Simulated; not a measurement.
**The substitutional impurity Se_C in SiC (P6_3mc) at charge 0**

Aim: the structure, spin and electronic states of Se_C in SiC (P6_3mc) with charge 0. The model is a cell of 108 host atoms with 1 C taken out and 1 Se put in.

Program: an electronic-structure code. Level of theory: plane-wave PAW DFT, r2SCAN; relaxation and single points of a defect supercell. Results are calculated unless marked as measured.

### Step 1. Set-up

The cell holds 108 atoms: 54 Si, 53 C and 1 Se. Its edges and angles: a = 9.236 Å, b = 9.236 Å, c = 15.108 Å, α = 90.0°, β = 90.0°, γ = 120.0°. It derives from SiC (space group P6_3mc). Nearest the centre at fractional (0.556, 0.444, 0.542): Se59 at 0.00 Å, Si89 at 1.89 Å, Si53 at 1.89 Å, Si101 at 1.89 Å, Si51 at 1.89 Å, C23 at 3.08 Å, C47 at 3.08 Å, C11 at 3.08 Å.

The host's dielectric constants go in as inputs: (7.09, 7.09, 7.35) for the electrons alone, (10.43, 10.43, 10.95) with the ions, computed on the host (DFPT, PBEsol, on the r2SCAN cell), and a cell off the functional's own equilibrium shifts the ionic part.

The cell's shortest repeat is 9.2 Å.

The total moment is held at 2 μB.

### Step 2. Geometry, r2SCAN

Each atom starts 0.05 Å or so off its site in a random direction: a symmetric start keeps its symmetry, and would miss off-centre moves and Jahn–Teller distortions. Forces are taken at one point at (¼, ¼, ¼). The moment is locked at 2 μB to get this spin state; other moments, where tried, are runs of their own.

Input file q0_M2.relax/input.yaml:

```yaml
crystal:
  lattice:
    - [9.23599493, 0.0, 0.0]
    - [-4.61799746, 7.99860624, 0.0]
    - [0.0, 0.0, 15.1078644]
  atoms:
    - { symbol: Si, position: [0.11111111, 0.22222222, 0.8329854] }
    - { symbol: Si, position: [0.22222222, 0.11111111, 0.3329854] }
    - { symbol: Si, position: [0.22222222, 0.11111111, 0.66650102] }
[... 1 atom line left out ...]
    - { symbol: Si, position: [0.0, 0.0, 0.49972248] }
[... 3 atom lines left out ...]
    - { symbol: C, position: [0.11111111, 0.22222222, 0.70799668] }
[... 1 atom line left out ...]
    - { symbol: C, position: [0.22222222, 0.11111111, 0.54152848] }
[... 2 atom lines left out ...]
    - { symbol: Si, position: [0.22222222, 0.44444444, 0.3329854] }
    - { symbol: Si, position: [0.22222222, 0.44444444, 0.66650102] }
[... 1 atom line left out ...]
    - { symbol: Si, position: [0.0, 0.33333333, 0.49972248] }
[... 5 atom lines left out ...]
    - { symbol: C, position: [0.22222222, 0.44444444, 0.54152848] }
[... 5 atom lines left out ...]
    - { symbol: Si, position: [0.0, 0.66666667, 0.49972248] }
[... 2 atom lines left out ...]
    - { symbol: C, position: [0.0, 0.66666667, 0.37436694] }
[... 4 atom lines left out ...]
    - { symbol: Si, position: [0.44444444, 0.22222222, 0.8329854] }
    - { symbol: Si, position: [0.55555556, 0.11111111, 0.3329854] }
    - { symbol: Si, position: [0.55555556, 0.11111111, 0.66650102] }
[... 1 atom line left out ...]
    - { symbol: Si, position: [0.33333333, 0.0, 0.49972248] }
[... 2 atom lines left out ...]
    - { symbol: C, position: [0.33333333, 0.0, 0.37436694] }
    - { symbol: C, position: [0.44444444, 0.22222222, 0.70799668] }
[... 1 atom line left out ...]
    - { symbol: C, position: [0.55555556, 0.11111111, 0.54152848] }
[... 1 atom line left out ...]
    - { symbol: Si, position: [0.44444444, 0.55555556, 0.8329854] }
    - { symbol: Si, position: [0.55555556, 0.44444444, 0.3329854] }
    - { symbol: Si, position: [0.55555556, 0.44444444, 0.66650102] }
[... 1 atom line left out ...]
    - { symbol: Si, position: [0.33333333, 0.33333333, 0.49972248] }
[... 2 atom lines left out ...]
    - { symbol: C, position: [0.33333333, 0.33333333, 0.37436694] }
    - { symbol: C, position: [0.44444444, 0.55555556, 0.70799668] }
[... 1 atom line left out ...]
    - { symbol: Se, position: [0.55555556, 0.44444444, 0.54152848] }
[... 2 atom lines left out ...]
    - { symbol: Si, position: [0.55555556, 0.77777778, 0.3329854] }
    - { symbol: Si, position: [0.55555556, 0.77777778, 0.66650102] }
[... 1 atom line left out ...]
    - { symbol: Si, position: [0.33333333, 0.66666667, 0.49972248] }
[... 2 atom lines left out ...]
    - { symbol: C, position: [0.33333333, 0.66666667, 0.37436694] }
[... 2 atom lines left out ...]
    - { symbol: C, position: [0.55555556, 0.77777778, 0.54152848] }
[... 5 atom lines left out ...]
    - { symbol: Si, position: [0.66666667, 0.0, 0.49972248] }
[... 3 atom lines left out ...]
    - { symbol: C, position: [0.77777778, 0.22222222, 0.70799668] }
[... 3 atom lines left out ...]
    - { symbol: Si, position: [0.77777778, 0.55555556, 0.8329854] }
    - { symbol: Si, position: [0.88888889, 0.44444444, 0.3329854] }
    - { symbol: Si, position: [0.88888889, 0.44444444, 0.66650102] }
[... 1 atom line left out ...]
    - { symbol: Si, position: [0.66666667, 0.33333333, 0.49972248] }
[... 2 atom lines left out ...]
    - { symbol: C, position: [0.66666667, 0.33333333, 0.37436694] }
    - { symbol: C, position: [0.77777778, 0.55555556, 0.70799668] }
[... 1 atom line left out ...]
    - { symbol: C, position: [0.88888889, 0.44444444, 0.54152848] }
[... 2 atom lines left out ...]
    - { symbol: Si, position: [0.88888889, 0.77777778, 0.3329854] }
    - { symbol: Si, position: [0.88888889, 0.77777778, 0.66650102] }
[... 1 atom line left out ...]
    - { symbol: Si, position: [0.66666667, 0.66666667, 0.49972248] }
[... 2 atom lines left out ...]
    - { symbol: C, position: [0.66666667, 0.66666667, 0.37436694] }
    - { symbol: C, position: [0.77777778, 0.88888889, 0.70799668] }
[... 1 atom line left out ...]
    - { symbol: C, position: [0.88888889, 0.77777778, 0.54152848] }
    - { symbol: C, position: [0.77777778, 0.88888889, 0.04152848] }
  host:
    repeats: [3, 3, 1]
    atoms:
      - { symbol: Si, position: [0.33333333, 0.66666667, 0.8329854] }
      - { symbol: Si, position: [0.66666667, 0.33333333, 0.3329854] }
      # ... 10 more atoms of the perfect host
basis:
  ecutwfc: 500
  xc_grid: 2
hamiltonian:
  xc: r2scan
  pseudopotentials: { kind: paw, paw: { folder: soft_1 } }
kpoints:
  mp_grid: { grid: [1, 1, 1], shift: [0.25, 0.25, 0.25] }
magnetization:
  spin_polarized: true
  initial_magnetization: 2
  spin_locking: { lock_magnetization: hard }
scf:
  occupations: { method: fixed }
  max_iter: 100
output:
  forces: true
  charged_corrections:
    epsilon: [7.09, 7.09, 7.35]
    static_epsilon: [10.43, 10.43, 10.95]
    defect_position: [0.555556, 0.444444, 0.541528]
relax:
  f_tol: 0.02
  max_steps: 80
  random_displacement: { amplitude: 0.05, seed: 8456 }
checkpoint:
  write: "../q0_M2.relax.run"
  compress: false
  write_wavefunctions: true
  write_every: 100000
```

The run is started by

```
$ dft run input.yaml --threads 4 --pin off --max-ram 15073MiB --backend cpu --events-out ev --progress --plain --runs-dir out
```

Numbers of over 12 decimals in the logs are rounded to 6 here.

Log:

```text
[... repeated set-up lines and file paths are left out, and long positions are rounded to six places ...]
Warning: This run holds its total moment fixed (magnetization.spin_locking.lock_magnetization: hard) and mixes its density by anderson or broyden (scf.mixing.algorithm, typed or taken by auto). [...]
Engine: dft, x86_64-unknown-linux-gnu
Pseudopotentials: kind: paw
Pseudopotential: Si, paw, valence charge 4, recommended cutoff 500 eV (meta_gga), soft_1/Si.paw
Pseudopotential: C, paw, valence charge 4, recommended cutoff 500 eV (meta_gga), soft_1/C.paw
Pseudopotential: Se, paw, valence charge 16, recommended cutoff 500 eV (meta_gga), soft_1/Se.paw
Functional definition: r2SCAN
  parameter k0 = 0.174
  parameter k1 = 0.065
  parameter a1 = 4.9479
  exchange = r2scan_x(k0 = k0, k1 = k1, a1 = a1)
  correlation = r2scan_c
Crystal: 108 atoms, lattice volume = 1116.095 Å³
Basis set: ecut = 500 eV, 28399 PW (Γ), exchange–correlation on 144×144×240 points (8 copies of the dense FFT grid, shifted against one another)
Bands: 331, of which v1, the nominal top of the filled ones, is band 222 counted from 1 (221 counted from 0)
Symmetry: 1 space group operations
k-points: 1
Non-local potential: Si, projectors of the file, l = 0: 2, l = 1: 2, l = 2: 1
Non-local potential: C, projectors of the file, l = 0: 2, l = 1: 2, l = 2: 1
Non-local potential: Se, projectors of the file, l = 0: 2, l = 1: 2, l = 2: 3, l = 3: 1
PAW form: soft (Blöchl's): semilocal exchange-correlation on the pseudo side does not see the compensation charge
PAW frozen core: Si, regenerated for the run's functional (the file was generated under x = pbe(κ = 0.804, μ = 0.219515), c = pbe(β = 0.066725))
PAW frozen core: C, regenerated for the run's functional (the file was generated under x = pbe(κ = 0.804, μ = 0.219515), c = pbe(β = 0.066725))
PAW frozen core: Se, regenerated for the run's functional (the file was generated under x = pbe(κ = 0.804, μ = 0.219515), c = pbe(β = 0.066725))
PAW one-centre angular grid: Si, 302 points (default); XC on 160 Gauss nodes
PAW one-centre angular grid: C, 302 points (default); XC on 219 of its mesh's 2255 points in the sphere
PAW one-centre angular grid: Se, 590 points (default); XC on 160 Gauss nodes
Initial density: superposition of atomic densities (chi_scale 0.1, normalization cell)
Starting moments: Σ|m| = 2 μB on 108 of 108 sites
Initial wavefunctions: pseudopotential atomic-orbital guess
Functional: x = r2scan, c = r2scan; τ floored in thin density (d = 2e-4 eV/Å³)
SCF iter   1: F=—  HF=-53417.265624 eV  |F-HF|=—  |Δ(HF+E_count)|=         —  Δρ=7.22e-2 (↑7.11e-2 ↓7.22e-2)  dr2=2.90e2  dr2_τ=7.40e0  dr2_m=1.53e-2  M=2.000 μB ∫|m|=2.000 μB  β_m=1.20  ethr=3.10e-3  ⟨swp⟩=5.0  Hψ=2248  notcnv=0  defer=210
preconditioner: auto → Resta (q_TF=auto, 2.340 Å⁻¹)  ε∞=3.8  [insulator: Δε(μ)=0.256 eV  Ē_g=13.776 eV  n_scr=244 (ndim 8)  ℏωp=23.2 eV  f_vac=0.000  ε∞_Penn≈3.8]
spin=Collinear: Resta preconditioning applied to the charge; magnetization (m = ρ↑ − ρ↓) channel mixes plain (no charge-response kernel on spin).
SCF iter   2: F=—  HF=-53360.677731 eV  |F-HF|=—  |Δ(HF+E_count)|=    5.66e1  Δρ=4.16e-2 (↑4.16e-2 ↓4.16e-2)  dr2=9.30e1  dr2_τ=3.93e-1  dr2_m=9.18e-3  M=2.000 μB ∫|m|=2.092 μB  β_m=1.20  ethr=3.10e-3  ⟨swp⟩=3.0  Hψ=1124  notcnv=0  defer=212  κ⁻¹=1.0e0(r=1)
SCF iter   3: F=—  HF=-53343.444585 eV  |F-HF|=—  |Δ(HF+E_count)|=    1.72e1  Δρ=1.60e-2 (↑1.60e-2 ↓1.59e-2)  dr2=8.33e0  dr2_τ=3.46e-2  dr2_m=2.39e-3  M=2.000 μB ∫|m|=2.190 μB  β_m=1.20  ethr=3.10e-3  ⟨swp⟩=3.0  Hψ=1127  notcnv=0  defer=212  κ⁻¹=6.1e-2(r=2)
SCF iter   4: F=—  HF=-53344.123633 eV  |F-HF|=—  |Δ(HF+E_count)|=   6.79e-1  Δρ=1.05e-2 (↑1.05e-2 ↓1.05e-2)  dr2=2.95e0  dr2_τ=1.46e-2  dr2_m=3.37e-4  M=2.000 μB ∫|m|=2.142 μB  β_m=1.20  ethr=1.88e-3  ⟨swp⟩=3.0  Hψ=934  notcnv=0  defer=214  κ⁻¹=4.8e-3(r=3)
SCF iter   5: F=—  HF=-53344.609934 eV  |F-HF|=—  |Δ(HF+E_count)|=   4.86e-1  Δρ=1.92e-3 (↑1.92e-3 ↓1.87e-3)  dr2=2.05e-1  dr2_τ=9.26e-4  dr2_m=1.15e-3  M=2.000 μB ∫|m|=2.120 μB  β_m=1.20  ethr=6.65e-4  ⟨swp⟩=4.5  Hψ=899  notcnv=0  defer=214  κ⁻¹=1.6e-4(r=4)
SCF iter   6: F=—  HF=-53344.605797 eV  |F-HF|=—  |Δ(HF+E_count)|=   4.14e-3  Δρ=9.10e-4 (↑9.10e-4 ↓8.99e-4)  dr2=2.73e-2  dr2_τ=3.53e-4  dr2_m=1.23e-3  M=2.000 μB ∫|m|=2.128 μB  β_m=1.20  ethr=4.62e-5  ⟨swp⟩=3.5  Hψ=1021  notcnv=0  defer=214  κ⁻¹=9.8e-5(r=5)
SCF iter   7: F=—  HF=-53344.617515 eV  |F-HF|=—  |Δ(HF+E_count)|=   1.17e-2  Δρ=4.68e-4 (↑4.68e-4 ↓4.50e-4)  dr2=5.87e-3  dr2_τ=3.89e-5  dr2_m=8.91e-5  M=2.000 μB ∫|m|=2.123 μB  β_m=1.20  ethr=6.15e-6  ⟨swp⟩=3.0  Hψ=1010  notcnv=0  defer=214  κ⁻¹=2.8e-5(r=6)
SCF iter   8: F=—  HF=-53344.618242 eV  |F-HF|=—  |Δ(HF+E_count)|=   7.27e-4  Δρ=3.24e-4 (↑3.24e-4 ↓3.21e-4)  dr2=2.43e-3  dr2_τ=1.72e-5  dr2_m=1.82e-5  M=2.000 μB ∫|m|=2.121 μB  β_m=1.20  ethr=1.32e-6  ⟨swp⟩=2.5  Hψ=1004  notcnv=0  defer=214  κ⁻¹=5.8e-6(r=7)
SCF iter   9: F=—  HF=-53344.619273 eV  |F-HF|=—  |Δ(HF+E_count)|=   1.03e-3  Δρ=8.18e-5 (↑7.55e-5 ↓8.18e-5)  dr2=2.26e-4  dr2_τ=1.87e-6  dr2_m=6.09e-6  M=2.000 μB ∫|m|=2.122 μB  β_m=1.20  ethr=5.48e-7  ⟨swp⟩=2.0  Hψ=891  notcnv=0  defer=214  κ⁻¹=6.4e-7(r=8)
SCF iter  10: F=—  HF=-53344.619364 eV  |F-HF|=—  |Δ(HF+E_count)|=   9.13e-5  Δρ=2.90e-5 (↑2.84e-5 ↓2.90e-5)  dr2=3.40e-5  dr2_τ=1.57e-7  dr2_m=3.45e-7  M=2.000 μB ∫|m|=2.122 μB  β_m=1.20  ethr=5.08e-8  ⟨swp⟩=2.5  Hψ=899  notcnv=0  defer=214  κ⁻¹=4.8e-7(r=8)
SCF iter  11: F=—  HF=-53344.619365 eV  |F-HF|=—  |Δ(HF+E_count)|=   1.28e-6  Δρ=1.38e-5 (↑1.38e-5 ↓1.30e-5)  dr2=6.74e-6  dr2_τ=3.97e-8  dr2_m=1.40e-7  M=2.000 μB ∫|m|=2.121 μB  β_m=1.20  ethr=2.25e-9  ⟨swp⟩=4.5  Hψ=1932  notcnv=0  κ⁻¹=1.2e-6(r=8)
SCF iter  12: F=-53344.619364 eV  HF=-53344.619364 eV  |F-HF|=2.48e-7  |Δ(HF+E_count)|=   1.51e-6  Δρ=7.60e-6 (↑7.47e-6 ↓7.60e-6)  dr2=1.49e-6  dr2_τ=9.96e-9  dr2_m=7.33e-9  M=2.000 μB ∫|m|=2.121 μB  ethr=1.52e-9  ⟨swp⟩=4.0  Hψ=1718  notcnv=0
SCF 1 converged in 12 iterations: F = -53344.619364 eV  dr2 = 1.49e-6
  greatest PAW one-centre occupation: 1.000 electrons in one spin orbital (limit 2), on the Se atom at site 58 (counted from 0), in its partial waves of l = 2
relax step   1: F+E_penalty+E_count = -53344.61936365 eV  Δ(F+E_penalty+E_count) = +0.000e0 eV  max|allowed force component| = 1.426e1 eV/Å  Δτ_max = 0.0000 Å  (12 SCF iters, dr2 threshold 1.00e-5 eV, accepted)
[... the SCF cycles and remarks between the steps are left out from here to the last step ...]
[...]
SCF iter   1: F=—  HF=-53356.931584 eV  |F-HF|=—  |Δ(HF+E_count)|=         —  Δρ=1.50e-4 (↑1.50e-4 ↓1.23e-4)  dr2=7.91e-4  dr2_τ=1.51e-4  dr2_m=3.29e-5  M=2.000 μB ∫|m|=2.149 μB  β_m=1.20  ethr=1.48e-6  ⟨swp⟩=5.0  Hψ=1256  notcnv=0  defer=214
SCF iter   2: F=—  HF=-53356.931763 eV  |F-HF|=—  |Δ(HF+E_count)|=   1.78e-4  Δρ=1.09e-4 (↑1.09e-4 ↓9.22e-5)  dr2=5.39e-4  dr2_τ=5.12e-7  dr2_m=4.09e-6  M=2.000 μB ∫|m|=2.148 μB  β_m=1.20  ethr=1.78e-7  ⟨swp⟩=2.5  Hψ=1108  notcnv=0  defer=214  κ⁻¹=1.0e0(r=1)
SCF iter   3: F=—  HF=-53356.931662 eV  |F-HF|=—  |Δ(HF+E_count)|=   1.01e-4  Δρ=6.77e-5 (↑6.39e-5 ↓6.77e-5)  dr2=2.26e-4  dr2_τ=2.53e-7  dr2_m=1.68e-7  M=2.000 μB ∫|m|=2.148 μB  β_m=1.20  ethr=1.21e-7  ⟨swp⟩=2.5  Hψ=743  notcnv=0  defer=213  κ⁻¹=2.5e-1(r=2)
SCF iter   4: F=—  HF=-53356.931641 eV  |F-HF|=—  |Δ(HF+E_count)|=   2.17e-5  Δρ=2.45e-5 (↑2.45e-5 ↓2.11e-5)  dr2=3.91e-5  dr2_τ=1.21e-7  dr2_m=2.15e-6  M=2.000 μB ∫|m|=2.148 μB  β_m=1.20  ethr=5.09e-8  ⟨swp⟩=2.5  Hψ=823  notcnv=0  defer=211  κ⁻¹=1.9e-2(r=3)
SCF iter   5: F=—  HF=-53356.931203 eV  |F-HF|=—  |Δ(HF+E_count)|=   4.38e-4  Δρ=1.71e-5 (↑1.71e-5 ↓1.61e-5)  dr2=1.93e-5  dr2_τ=3.86e-8  dr2_m=4.52e-7  M=2.000 μB ∫|m|=2.148 μB  β_m=1.20  ethr=8.81e-9  ⟨swp⟩=2.0  Hψ=813  notcnv=0  defer=209  κ⁻¹=6.4e-3(r=4)
SCF iter   6: F=—  HF=-53356.931203 eV  |F-HF|=—  |Δ(HF+E_count)|=   8.34e-7  Δρ=5.89e-6 (↑5.72e-6 ↓5.89e-6)  dr2=1.25e-6  dr2_τ=5.77e-9  dr2_m=6.87e-9  M=2.000 μB ∫|m|=2.149 μB  β_m=1.20  ethr=4.35e-9  ⟨swp⟩=2.0  Hψ=884  notcnv=0  defer=209  κ⁻¹=2.4e-4(r=5)
SCF iter   7: F=—  HF=-53356.931204 eV  |F-HF|=—  |Δ(HF+E_count)|=   2.31e-7  Δρ=3.41e-6 (↑3.41e-6 ↓3.29e-6)  dr2=3.25e-7  dr2_τ=1.37e-9  dr2_m=4.63e-9  M=2.000 μB ∫|m|=2.149 μB  β_m=1.20  ethr=2.82e-10  ⟨swp⟩=2.0  Hψ=833  notcnv=0  defer=209  κ⁻¹=1.5e-4(r=6)
SCF iter   8: F=—  HF=-53356.931204 eV  |F-HF|=—  |Δ(HF+E_count)|=   1.44e-7  Δρ=1.31e-6 (↑1.31e-6 ↓1.24e-6)  dr2=6.25e-8  dr2_τ=2.66e-10  dr2_m=1.21e-9  M=2.000 μB ∫|m|=2.149 μB  β_m=1.20  ethr=2.25e-11  ⟨swp⟩=4.0  Hψ=1874  notcnv=0  κ⁻¹=7.2e-5(r=7)
SCF iter   9: F=-53356.931204 eV  HF=-53356.931204 eV  |F-HF|=2.82e-9  |Δ(HF+E_count)|=   1.88e-8  Δρ=5.72e-7 (↑5.56e-7 ↓5.72e-7)  dr2=1.13e-8  dr2_τ=6.07e-11  dr2_m=2.38e-10  M=2.000 μB ∫|m|=2.149 μB  ethr=1.41e-11  ⟨swp⟩=3.5  Hψ=1556  notcnv=0
SCF 15 converged in 9 iterations: F = -53356.931204 eV  dr2 = 1.13e-8
relax step  15: F+E_penalty+E_count = -53356.93120377 eV  Δ(F+E_penalty+E_count) = -1.798e-4 eV  max|allowed force component| = 1.662e-2 eV/Å  Δτ_max = 0.0064 Å  (9 SCF iters, accepted)
NSCF: frozen V_eff on 1 k-points
the band table was solved once a step of the walk had ended and its energy, with any forces and stress, was formed, with the checks that follow a solve (3458 applications of the Hamiltonian). They found nothing against the state; [...]
iter 1 solved again at ethr=2.54e-12 eV; its pass at ethr=3.10e-3 eV (dr2=1.13e-8 eV) is discarded
SCF iter   1: F=—  HF=-53356.931204 eV  |F-HF|=—  |Δ(HF+E_count)|=         —  Δρ=5.71e-7 (↑5.55e-7 ↓5.71e-7)  dr2=1.13e-8  dr2_τ=6.06e-11  dr2_m=2.37e-10  M=2.000 μB ∫|m|=2.149 μB  β_m=1.20  ethr=2.54e-12  ⟨swp⟩=1.0  Hψ=1840  notcnv=0
SCF iter   2: F=-53356.931204 eV  HF=-53356.931204 eV  |F-HF|=1.60e-9  |Δ(HF+E_count)|=   3.14e-9  Δρ=4.15e-7 (↑4.15e-7 ↓4.10e-7)  dr2=6.46e-9  dr2_τ=2.31e-11  dr2_m=2.53e-11  M=2.000 μB ∫|m|=2.149 μB  ethr=2.54e-12  ⟨swp⟩=2.5  Hψ=1114  notcnv=0
SCF 16 converged in 2 iterations: F = -53356.931204 eV  dr2 = 6.46e-9
NSCF: frozen V_eff on 1 k-points
the band table was solved once a step of the walk had ended and its energy, with any forces and stress, was formed, with the checks that follow a solve (2127 applications of the Hamiltonian). They found nothing against the state; [...]
SCF converged after 2 iterations
Stability not checked: this state was not tested for a lower state beside it, because the mixer in use, unlike msr1, does not test its closes by its own steps (another_mixer; see scf.mixing.algorithm and scf.lower_state_search)
Magnetization: 2.0000 μB (223.0000 up, 221.0000 down)
Absolute magnetization: 2.1519 μB (∫|ρ↑−ρ↓|, with the PAW one-centre terms)
Spin contamination: 0.0069 ħ² per cell (⟨S²⟩ above its minimum at these occupations)
Per-site moments (μB) at R_I (Å): [(0.00232156, 0.775187), (0.00247856, 0.770753), (0.00622919, 0.773229), [... 105 left out ...]
Free energy (F): -53356.931204 eV
Harris-Foulkes:  -53356.931204 eV  (|F-HF|=1.60e-9)
Internal energy: -53356.931204 eV  (E = F + TS)
E sigma→0 (E₀):  -53356.931204 eV
Fermi energy:    12.183290 (↑ 12.203849, ↓ 9.276875) eV
--- Per-component energies (eV) ---
  E_band       = 1041.935251
  E_kinetic    = 7262.725367
  E_local      = -8242.373116  (includes V_loc(G=0)·N_el)
  E_nonlocal   = 2005.337173
  E_hartree    = 3412.607560
  E_xc         = -5523.017185
  E_vxc        = -6411.620048  (∫ρ·V_xc dr)
  E_paw        = -35514.712265  (= ΣΔE_a)
  E_vpaw       = -695.958348  (= ΣTr[D̂ρ^β])
  E_aug_tail   = 0.000811  (compensation charges beyond the density's cutoff)
  E_vtau       = 298.607515  (kinetic-family band-sum trace: ∫τ·v_τ [+ j·A + Jᵃ·Aᵃ] dr)
  E_ewald      = -16750.294386
  E_core_change = -7.205163  (= ΣΔE_core)
  E_smearing   = -0.000000  (= −TS)
  E_closure    = 0.000000  (closes the sum)
  Σ components = -53356.931204   (vs F -53356.931204, Δ=0.00e0)
--- Forces (eV/Å), atoms counted from 1 ---
  atom   1  Si     0.00469030     0.00191511     0.00053904
  atom   2  Si    -0.00290760     0.00127895     0.00698189
  [... 8 atoms left out ...]
  atom  11  C      0.00441423     0.00561118     0.00898133
  [... 11 atoms left out ...]
  atom  23  C     -0.00076433     0.00761812     0.01629292
  [... 23 atoms left out ...]
  atom  47  C      0.00082537    -0.00306016    -0.01264027
  [... 3 atoms left out ...]
  atom  51  Si    -0.00132855     0.00007428    -0.01408822
  [... 1 atom left out ...]
  atom  53  Si     0.01056424     0.00215682     0.00381569
  [... 5 atoms left out ...]
  atom  59  Se    -0.00162547     0.00529903     0.00447250
  [... 11 atoms left out ...]
  atom  71  C     -0.00871585    -0.00136428     0.01246365
  [... 17 atoms left out ...]
  atom  89  Si    -0.00125590     0.00462077     0.00497165
  [... 11 atoms left out ...]
  atom 101  Si     0.00456462    -0.01126743     0.00571137
  [... 5 atoms left out ...]
  atom 107  C     -0.00015313    -0.00674015     0.00183021
  [... 1 atom left out ...]
  max |Σ_I F_I| component: 3.56e-2 eV/Å
--- Band table (eV) ---
  k-point 0 ↑: bands = ["-39.2639", "-39.2636", "-39.2394", "-39.2358", [... 323 left out ...] "18.2815", "18.3162", "18.3331", "18.3549"]
  k-point 0 ↓: bands = ["-39.2570", "-39.2567", "-39.2284", "-39.2264", [... 323 left out ...] "18.3143", "18.3487", "18.3685", "18.3916"]
--- Relaxed structure (15 steps of the walk, 11 accepted, 0 SCFs on fresh bases) ---
  F+E_penalty+E_count = -53356.93120377 eV   max|allowed force component| = 1.662e-2 eV/Å
  atoms:
    - { symbol: Si, position: [0.112307, 0.221609, 0.833799] }
    - { symbol: Si, position: [0.219648, 0.110161, 0.330829] }
    [... 8 atoms left out ...]
    - { symbol: C, position: [0.219244, 0.107252, 0.542554] }
    [... 11 atoms left out ...]
    - { symbol: C, position: [0.217966, 0.445004, 0.542092] }
    [... 23 atoms left out ...]
    - { symbol: C, position: [0.551534, 0.105965, 0.543761] }
    [... 3 atoms left out ...]
    - { symbol: Si, position: [0.556431, 0.444585, 0.691942] }
    [... 1 atom left out ...]
    - { symbol: Si, position: [0.292820, 0.313956, 0.492456] }
    [... 5 atoms left out ...]
    - { symbol: Se, position: [0.557084, 0.442821, 0.542586] }
    [... 11 atoms left out ...]
    - { symbol: C, position: [0.555030, 0.781843, 0.542172] }
    [... 17 atoms left out ...]
    - { symbol: Si, position: [0.692828, 0.307974, 0.490527] }
    [... 11 atoms left out ...]
    - { symbol: Si, position: [0.686278, 0.707180, 0.492573] }
    [... 5 atoms left out ...]
    - { symbol: C, position: [0.893156, 0.781200, 0.542594] }
    [... 1 atom left out ...]
```

Elapsed: 21 min, on 4 threads of Intel Xeon Platinum 8259CL at 2.50GHz (Skylake/Cascade Lake), shared host; peak memory 5.5 GiB; 79 min of CPU time.

(Continued in part 2 of 2.)

[Logs are printed without paths, hosts, clocks, repeated set-up lines and the standing remarks that a program may print on its own settings, such as how far it seeks lower states.]

[Hosts, paths, dates, database ids (printed as entryN), source tags and the programs' standing remarks are cut or masked in the printed files.]

[A defect's name tells the site on which it was built; relaxed atoms can leave that site.]

[For some hosts the program warned that the k-mesh of the response run may be too coarse for force constants and the static dielectric constant; such warnings are not shown here.]
